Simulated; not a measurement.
**How many bands does the GW gap of BiOCl (P4/nmm) need?**

Aim: see how the G0W0 gap of BiOCl (P4/nmm) on LDA moves with empty bands and screening cutoff, and what each rung costs.

Calculated with an electronic-structure code; G0W0 on LDA, plane waves, PAW.

**1. The structure**

Symmetry: P4/nmm, No. 129, tetragonal system. The conventional cell has a = 3.886 Å, b = 3.886 Å, c = 7.349 Å, α = 90.00°, β = 90.00°, γ = 90.00°. Nearest to Bi lie 4 O at 2.31 Å and 4 Cl at 3.06 Å. Nearest to Cl lie 4 Bi at 3.06 Å. Nearest to O lie 4 Bi at 2.31 Å. Farther neighbours and most contacts between anions are not listed.

The cell and positions come from the Crystallography Open Database and are kept as given unless a step says otherwise. Spin-orbit coupling is left out unless a step names it. The default PAW set here is soft_2. Its files were made with PBE.

**2. 144 empty bands, screening to 69 eV**

G0W0 replaces the xc potential by the self-energy, built once from these orbitals. Only a window of levels is corrected, while the sums run over the empty bands that the input names.

Input file input.yaml:

```yaml
crystal:
  lattice:
    - [3.88551, 0.0, 0.0]
    - [0.0, 3.88551, 0.0]
    - [0.0, 0.0, 7.3489]
  atoms:
    - { symbol: Bi, position: [0.5, 0.0, 0.32904] }
    - { symbol: Bi, position: [0.0, 0.5, 0.67096] }
    - { symbol: Cl, position: [0.0, 0.5, 0.1472] }
    - { symbol: Cl, position: [0.5, 0.0, 0.8528] }
    - { symbol: O, position: [0.0, 0.0, 0.5] }
    - { symbol: O, position: [0.5, 0.5, 0.5] }
kpoints:
  mp_grid: { grid: [4, 4, 2] }
hamiltonian:
  xc: lda
scf:
  occupations: { method: fixed }
gw:
  n_empty_bands: 144
  ecut_chi: 69
  qp_bands: [v2, c2]
  qp_kpoints: band_edges
  screening: { model: contour_deformation }
```

Run with:

```sh
$ dft run input.yaml --threads 3 --pin off --max-ram 64512MiB --backend cuda --events-out ev --progress --plain --runs-dir out --devices 1 --max-vram 24GiB  # rebuilt from the run's record
```

Numbers of over 12 decimals in the logs are rounded to 6 here.

The log of the run:

```text
GPUs: using 1 of 1 available (devices: 1).
Engine: dft, x86_64-unknown-linux-gnu
Pseudopotentials: kind: paw
Pseudopotential: Bi, paw, valence charge 15, recommended cutoff 420 eV (normal), Bi.paw
Pseudopotential: Cl, paw, valence charge 7, recommended cutoff 420 eV (normal), Cl.paw
Pseudopotential: O, paw, valence charge 6, recommended cutoff 420 eV (normal), O.paw
Functional definition: SPW92
  exchange = slater_x
  correlation = pw_c
device memory: the entry about to start is reckoned to put 1.4 GiB on a device that reports 70.6 GiB free (of which the cap on the GPU budget leaves the run 24.0 GiB)
GPU FFT provider: cuFFT
GPU libraries: cuBLAS 13.8.2, cuFFT 12.4.0, cuSOLVER 12.3.4
Crystal: 6 atoms, lattice volume = 110.948 Å³
Basis set: ecut = 420 eV, 2177 PW (Γ)
Bands: 34, of which v1, the nominal top of the filled ones, is band 28 counted from 1 (27 counted from 0)
Symmetry: 16 space group operations
Space group: P4/nmm (ITA 129), of the structure as read, at distance tolerance 4.8e-5 Å
k-points: 12 of 32
Non-local potential: Bi, projectors of the file, l = 0: 2, l = 1: 2, l = 2: 2, l = 3: 2
Non-local potential: Cl, projectors of the file, l = 0: 2, l = 1: 2, l = 2: 2
Non-local potential: O, projectors of the file, l = 0: 2, l = 1: 2, l = 2: 1
PAW form: soft (Blöchl's): semilocal exchange-correlation on the pseudo side does not see the compensation charge
PAW frozen core: Bi, regenerated for the run's functional, and the local potential with it (the file was generated under x = pbe(κ = 0.804, μ = 0.219515), c = pbe(β = 0.066725))
PAW frozen core: Cl, regenerated for the run's functional, and the local potential with it (the file was generated under x = pbe(κ = 0.804, μ = 0.219515), c = pbe(β = 0.066725))
PAW frozen core: O, regenerated for the run's functional, and the local potential with it (the file was generated under x = pbe(κ = 0.804, μ = 0.219515), c = pbe(β = 0.066725))
PAW one-centre angular grid: Bi, 590 points (default); XC on 64 Gauss nodes
PAW one-centre angular grid: Cl, 110 points (default); XC on 64 Gauss nodes
PAW one-centre angular grid: O, 110 points (default); XC on 64 Gauss nodes
Initial density: superposition of atomic densities (neutral atoms: chi_scale 0, normalization atom), corrected by the library's trained network
Initial wavefunctions: pseudopotential atomic-orbital guess
GPU buffer pool allocated for 36450 grid points (all kernels)
GPU transforms: local potential and band sums: pruned to the plane-wave sphere, on 25×25×50
Functional: x = slater, c = lda
SCF iter   1: F=—  HF=-27373.204448 eV  |F-HF|=—  |Δ(HF+E_count)|=         —  Δρ=1.24e-2  dr2=1.69e-1  ethr=1.77e-3  ⟨swp⟩=5.0  Hψ=1546  notcnv=0  defer=46
preconditioner: auto → Resta (q_TF=auto, 2.434 Å⁻¹)  ε∞=3.6  [insulator: Δε(μ)=2.421 eV  Ē_g=16.512 eV  n_scr=28 (ndim 8)  ℏωp=26.4 eV  f_vac=0.006  ε∞_Penn≈3.6]
SCF iter   2: F=—  HF=-27373.167377 eV  |F-HF|=—  |Δ(HF+E_count)|=   3.71e-2  Δρ=5.61e-3  dr2=3.53e-2  ethr=3.02e-4  ⟨swp⟩=2.2  Hψ=741  notcnv=0  defer=48
SCF iter   3: F=—  HF=-27373.161084 eV  |F-HF|=—  |Δ(HF+E_count)|=   6.29e-3  Δρ=2.38e-3  dr2=5.14e-3  ethr=6.30e-5  ⟨swp⟩=2.0  Hψ=573  notcnv=0  defer=48
SCF iter   4: F=—  HF=-27373.159998 eV  |F-HF|=—  |Δ(HF+E_count)|=   1.09e-3  Δρ=9.98e-4  dr2=1.02e-3  ethr=9.17e-6  ⟨swp⟩=1.8  Hψ=423  notcnv=0  defer=48
SCF iter   5: F=—  HF=-27373.159741 eV  |F-HF|=—  |Δ(HF+E_count)|=   2.57e-4  Δρ=1.91e-4  dr2=3.92e-5  ethr=1.83e-6  ⟨swp⟩=2.6  Hψ=536  notcnv=0  defer=29
SCF iter   6: F=—  HF=-27373.159735 eV  |F-HF|=—  |Δ(HF+E_count)|=   5.46e-6  Δρ=3.05e-5  dr2=9.91e-7  ethr=6.99e-8  ⟨swp⟩=2.7  Hψ=601  notcnv=0  defer=22
SCF iter   7: F=-27373.159735 eV  HF=-27373.159735 eV  |F-HF|=4.50e-9  |Δ(HF+E_count)|=   2.37e-7  Δρ=4.28e-6  dr2=2.75e-8  ethr=1.79e-10  ⟨swp⟩=9.2  Hψ=1770  notcnv=0
SCF 1 converged in 7 iterations: F = -27373.159735 eV  dr2 = 2.75e-8
  greatest PAW one-centre occupation: 0.991 electrons in one spin orbital (limit 2), on the Bi atom at site 1 (counted from 0), in its partial waves of l = 2
device memory: the entry about to start is reckoned to put 1.9 GiB on a device that reports 70.5 GiB free (of which the cap on the GPU budget leaves the run 24.0 GiB)
NSCF: frozen V_eff on 12 k-points
the band table was solved once the SCF had ended and its energy, with any forces and stress, was formed, with the checks that follow a solve (1613 applications of the Hamiltonian). They found nothing against the state; the energy, forces and stress were not computed again (output.eigenvalues in the input reference)
device memory: the entry about to start is reckoned to put 3.9 GiB on a device that reports 70.5 GiB free (of which the cap on the GPU budget leaves the run 24.0 GiB)
NSCF: frozen V_eff on 12 k-points
G₀W₀ screening: q 1/12
[... further progress lines ...]
SCF converged after 7 iterations
Free energy (F): -27373.159735 eV
Harris-Foulkes:  -27373.159735 eV  (|F-HF|=4.50e-9)
Internal energy: -27373.159735 eV  (E = F + TS)
E sigma→0 (E₀):  -27373.159735 eV
Fermi energy:    7.520125 eV
--- Per-component energies (eV) ---
  E_band       = -210.405073
  E_kinetic    = 1273.331199
  E_local      = -4735.484706  (includes V_loc(G=0)·N_el)
  E_nonlocal   = 1296.615411
  E_hartree    = 1662.565846
  E_xc         = -660.007034
  E_vxc        = -721.134509  (∫ρ·V_xc dr)
  E_paw        = -22249.856456  (= ΣΔE_a)
  E_vpaw       = -648.873067  (= ΣTr[D̂ρ^β])
  E_aug_tail   = 0.004217  (compensation charges beyond the density's cutoff)
  E_ewald      = -3960.893269
  E_core_change = 0.565057  (= ΣΔE_core)
  E_smearing   = -0.000000  (= −TS)
  E_closure    = -0.000000  (closes the sum)
  Σ components = -27373.159735   (vs F -27373.159735, Δ=0.00e0)
--- Band table (eV; the first three rows and the last of 12) ---
  k-point 0: bands = [... 24 lower, 6.5547, 6.5547, 6.6140, 6.8038, 10.5917, 11.2706, 12.8213, 12.8213, ... 2 higher]
  k-point 1: bands = [... 24 lower, 6.8425, 6.8425, 7.1952, 7.2400, 10.0904, 10.4306, 12.8319, 12.8319, ... 2 higher]
  k-point 2: bands = [... 24 lower, 6.5821, 7.0880, 7.1954, 7.3186, 11.8077, 12.1687, 12.3415, 12.5179, ... 2 higher]
  k-point 11: bands = [... 24 lower, 6.2078, 6.2078, 6.9270, 6.9270, 12.0294, 12.0294, 13.5504, 13.5504, ... 2 higher]
--- G₀W₀: contour deformation, 6 samples at zero and on the imaginary axis and 1 off it, 32 q-points, 144 empty bands' worth ---
  eigenvalues of the whole cell's RPA ε∞ on this k-mesh (on a slab, of 1 + 4πα/V) = 5.3275, 6.7154, 6.7154; static W/v taken at q = 0 is 0.160832
  gw.qp_kpoints: band_edges: 12 of 12 stored k-points solved, in 2 passes; an edge of the gap read off the rows below is read off those points alone
    ik  band        ε_KS         Σx   Σc(E_QP)       V_xc       Z   E_QP_lin       E_QP  E_QP is
     0    27      6.6140   -21.2356     3.6499   -17.3162  0.7469     6.3434     6.3446  root
     0    28      6.8038   -21.6441     3.1679   -18.3828  0.7573     6.7103     6.7105  root
     0    29     10.5917   -10.9627    -3.5253   -15.4571  0.8101    11.5706    11.5608  root
     0    30     11.2706   -10.9516    -3.4478   -15.4379  0.8024    12.3211    12.3090  root
     1    27      7.1952   -23.7000     3.8597   -19.8728  0.7481     7.2276     7.2276  root
     1    28      7.2400   -21.1029     3.1432   -17.5574  0.7569     6.8351     6.8377  root
     1    29     10.0904    -9.9321    -3.4143   -14.2155  0.8148    10.9667    10.9595  root
     1    30     10.4306    -9.5404    -3.6532   -14.2123  0.8165    11.4600    11.4494  root
     2    27      7.1954   -22.5333     3.2162   -19.3450  0.7586     7.2233     7.2233  root
     2    28      7.3186   -21.7944     3.2427   -18.3099  0.7564     7.0760     7.0769  root
     2    29     11.8077   -11.4421    -3.5151   -16.1020  0.7961    12.9681    12.9524  root
     2    30     12.1687   -10.9084    -3.7679   -15.8330  0.7951    13.3432    13.3252  root
     3    27      7.0303   -21.4861     3.3450   -17.8291  0.7534     6.7167     6.7183  root
     3    28      7.4239   -22.8460     3.2288   -19.6469  0.7585     7.4536     7.4536  root
     3    29     11.5658   -11.5974    -3.4410   -16.0989  0.7963    12.6398    12.6263  root
     3    30     11.8146   -11.1153    -3.6340   -15.8724  0.7979    12.9534    12.9376  root
     4    27      7.5056   -22.0437     2.9549   -19.0305  0.7633     7.4473     7.4473  root
     4    28      7.5056   -22.0437     2.9549   -19.0305  0.7633     7.4473     7.4473  root
     4    29     12.0905   -11.2908    -3.5089   -15.8745  0.7950    13.1791    13.1652  root
     4    30     12.0905   -11.2908    -3.5089   -15.8745  0.7950    13.1791    13.1652  root
     5    27      7.5201   -21.8738     3.0191   -18.7285  0.7619     7.3937     7.3940  root
     5    28      7.5201   -21.8738     3.0191   -18.7285  0.7619     7.3937     7.3940  root
     5    29     11.8866   -10.9122    -3.5078   -15.4558  0.7992    12.9348    12.9224  root
     5    30     11.8866   -10.9122    -3.5078   -15.4558  0.7992    12.9348    12.9224  root
[...]
10    27      6.9266   -26.1317     4.8863   -21.4114  0.7327     7.0922     7.0926  root
    10    28      6.9266   -26.1317     4.8863   -21.4114  0.7327     7.0922     7.0926  root
    10    29     11.6114   -10.8820    -3.5734   -15.4740  0.8049    12.6414    12.6300  root
    10    30     11.6114   -10.8820    -3.5734   -15.4740  0.8049    12.6414    12.6300  root
    11    27      6.9270   -26.1275     4.8831   -21.4107  0.7327     7.0928     7.0933  root
    11    28      6.9270   -26.1275     4.8831   -21.4107  0.7327     7.0928     7.0933  root
    11    29     12.0294   -12.2410    -3.5084   -16.8096  0.7956    13.1030    13.0896  root
    11    30     12.0294   -12.2410    -3.5084   -16.8096  0.7956    13.1030    13.0896  root
```

The job ended after 5.4 s (1 × NVIDIA H100 80GB HBM3 (shared by 3 runs) with 3 threads of AMD EPYC 7R13 (Zen 3), shared host; peak memory 1.2 GiB).

In the SCF lines HF is the Harris–Foulkes energy and dr2 the Hartree energy of the density residual, in eV; the loop may stop once dr2 is under the threshold and the program's other checks hold. Hψ counts applications of the Hamiltonian.

Numbers from this step:

```yaml
bands_summed: 172
rpa_eps_infinity_on_this_mesh_eigenvalues: 5.327, 6.715, 6.715
plane_waves_in_the_screening_matrix: 149
q_points_in_the_mesh: 32
g0w0_gap_on_the_mesh: 3.506 eV
k_of_the_valence_top: 0, 0.25, -0.5
k_of_the_conduction_bottom: 0, 0, -0.5
starting_gap_on_the_mesh: 2.570 eV
z_at_the_valence_top: 0.7585
z_at_the_conduction_bottom: 0.8148
least_direct_g0w0_gap_on_the_computed_points: 3.732 eV
```

The gap on the mesh goes from 2.57 eV to 3.51 eV, a correction of +0.94 eV, though a band edge has moved to another state.

**3. 408 empty bands, screening to 138 eV**

Bands and screening cutoff are moved together, since each hides the error of the other.

input.yaml: that of step 2 with these lines changed.

```diff
@@ -19,4 +19,4 @@
 gw:
-  n_empty_bands: 144
-  ecut_chi: 69
+  n_empty_bands: 408
+  ecut_chi: 138
   qp_bands: [v2, c2]
```

The log of the run:

```text
GPUs: using 1 of 1 available (devices: 1).
[...]
GPU FFT provider: cuFFT
GPU libraries: cuBLAS 13.8.2, cuFFT 12.4.0, cuSOLVER 12.3.4
Crystal: 6 atoms, lattice volume = 110.948 Å³
Basis set: ecut = 420 eV, 2177 PW (Γ)
Bands: 34, of which v1, the nominal top of the filled ones, is band 28 counted from 1 (27 counted from 0)
Symmetry: 16 space group operations
[...]
k-points: 12 of 32
[...]
GPU buffer pool allocated for 36450 grid points (all kernels)
[...]
SCF iter   1: F=—  HF=-27373.204448 eV  |F-HF|=—  |Δ(HF+E_count)|=         —  Δρ=1.24e-2  dr2=1.69e-1  ethr=1.77e-3  ⟨swp⟩=5.0  Hψ=1546  notcnv=0  defer=46
[...]
SCF iter   7: F=-27373.159735 eV  HF=-27373.159735 eV  |F-HF|=4.50e-9  |Δ(HF+E_count)|=   2.37e-7  Δρ=4.28e-6  dr2=2.75e-8  ethr=1.79e-10  ⟨swp⟩=9.2  Hψ=1770  notcnv=0
SCF 1 converged in 7 iterations: F = -27373.159735 eV  dr2 = 2.75e-8
[...]
NSCF: frozen V_eff on 12 k-points
[...]
G₀W₀ screening: q 1/12
[... further progress lines ...]
SCF converged after 7 iterations
Free energy (F): -27373.159735 eV
[...]
Internal energy: -27373.159735 eV  (E = F + TS)
E sigma→0 (E₀):  -27373.159735 eV
Fermi energy:    7.520125 eV
[...]
--- Band table (eV; the first three rows and the last of 12) ---
  k-point 0: bands = [... 24 lower, 6.5547, 6.5547, 6.6140, 6.8038, 10.5917, 11.2706, 12.8213, 12.8213, ... 2 higher]
  k-point 1: bands = [... 24 lower, 6.8425, 6.8425, 7.1952, 7.2400, 10.0904, 10.4306, 12.8319, 12.8319, ... 2 higher]
  k-point 2: bands = [... 24 lower, 6.5821, 7.0880, 7.1954, 7.3186, 11.8077, 12.1687, 12.3415, 12.5179, ... 2 higher]
  k-point 11: bands = [... 24 lower, 6.2078, 6.2078, 6.9270, 6.9270, 12.0294, 12.0294, 13.5504, 13.5504, ... 2 higher]
[...]
0    27      6.6140   -21.2356     3.3407   -17.3162  0.7418     6.0294     6.0354  root
     0    28      6.8038   -21.6441     2.8046   -18.3828  0.7519     6.3439     6.3471  root
     0    29     10.5917   -10.9627    -3.8204   -15.4571  0.8068    11.2703    11.2658  root
     0    30     11.2706   -10.9516    -3.7987   -15.4379  0.7996    11.9631    11.9582  root
     1    27      7.1952   -23.7000     3.4958   -19.8728  0.7417     6.8621     6.8637  root
     1    28      7.2400   -21.1029     2.7839   -17.5574  0.7513     6.4686     6.4785  root
     1    29     10.0904    -9.9321    -3.6614   -14.2155  0.8118    10.7159    10.7124  root
     1    30     10.4306    -9.5404    -3.9742   -14.2123  0.8146    11.1331    11.1284  root
[...]
11    27      6.9270   -26.1275     4.5411   -21.4107  0.7256     6.7508     6.7513  root
    11    28      6.9270   -26.1275     4.5411   -21.4107  0.7256     6.7508     6.7513  root
    11    29     12.0294   -12.2410    -3.8502   -16.8096  0.7914    12.7535    12.7478  root
    11    30     12.0294   -12.2410    -3.8502   -16.8096  0.7914    12.7535    12.7478  root
```

Wall time 12 s (1 × NVIDIA H100 80GB HBM3 (shared by 3 runs) with 3 threads); peak memory 1.6 GiB; 22 s of CPU time.

This step gave:

| Quantity | Value |
| --- | --- |
| bands summed | 436 |
| RPA ε∞ on this mesh (eigenvalues) | 5.299, 6.636, 6.636 |
| plane waves in the screening matrix | 403 |
| q-points in the mesh | 32 |
| G0W0 gap on the mesh | 3.656 eV |
| k of the valence top | 0, 0.25, -0.5 |
| k of the conduction bottom | 0, 0, -0.5 |
| starting gap on the mesh | 2.570 eV |
| Z at the valence top | 0.7523 |
| Z at the conduction bottom | 0.8118 |
| least direct G0W0 gap on the computed points | 3.849 eV |

Against the run with 4×4×2 mesh, 144 empty bands, screening to 69 eV, the gap moves by +0.15 eV.

**4. 878 empty bands, screening to 230 eV**

input.yaml: that of step 3 with these lines changed.

```diff
@@ -19,4 +19,4 @@
 gw:
-  n_empty_bands: 408
-  ecut_chi: 138
+  n_empty_bands: 878
+  ecut_chi: 230.0
   qp_bands: [v2, c2]
```

The log of the run:

```text
GPUs: using 1 of 1 available (devices: 1).
[...]
GPU FFT provider: cuFFT
GPU libraries: cuBLAS 13.8.2, cuFFT 12.4.0, cuSOLVER 12.3.4
Crystal: 6 atoms, lattice volume = 110.948 Å³
Basis set: ecut = 420 eV, 2177 PW (Γ)
Bands: 34, of which v1, the nominal top of the filled ones, is band 28 counted from 1 (27 counted from 0)
Symmetry: 16 space group operations
[...]
k-points: 12 of 32
[...]
1    30     10.4306    -9.5404    -4.0999   -14.2123  0.8142    11.0058    11.0027  root
[...]
11    27      6.9270   -26.1275     4.3090   -21.4107  0.7216     6.5166     6.5192  root
    11    28      6.9270   -26.1275     4.3090   -21.4107  0.7216     6.5166     6.5192  root
    11    29     12.0294   -12.2410    -4.0147   -16.8096  0.7901    12.5865    12.5833  root
    11    30     12.0294   -12.2410    -4.0147   -16.8096  0.7901    12.5865    12.5833  root
[key lines of the parts left out:]
SCF converged after 7 iterations
Free energy (F): -27373.159735 eV
Fermi energy:    7.520125 eV
```

Elapsed: 30 s, on 1 × NVIDIA H100 80GB HBM3 (shared by 3 runs) with 3 threads; peak memory 2.9 GiB.

This step gave:

```yaml
bands_summed: 906
rpa_eps_infinity_on_this_mesh_eigenvalues: 5.281, 6.602, 6.602
plane_waves_in_the_screening_matrix: 895
g0w0_gap_on_the_mesh: 3.799 eV
k_of_the_valence_top: 0, 0.25, -0.5
k_of_the_conduction_bottom: 0, 0, -0.5
starting_gap_on_the_mesh: 2.570 eV
least_direct_g0w0_gap_on_the_computed_points: 3.972 eV
```

Against the run with 4×4×2 mesh, 408 empty bands, screening to 138 eV, the gap moves by +0.14 eV.

[end of part 1 of 2]

[Paths, hosts, dates, memory and timing lines, banners, echoed tables and standing remarks are left out of the program output.]

[Logs are printed without paths, hosts, clocks, repeated set-up lines and the standing remarks that a program may print on its own settings, such as how far it seeks lower states.]

[Runs of the session that timed out or met a known fault of the program may be left out.]

[Cells called generated may have been cut or substituted from an entry of the Crystallography Open Database or the Materials Project.]

[Hosts, paths, dates, database ids (printed as entryN), source tags and the programs' standing remarks are cut or masked in the printed files.]
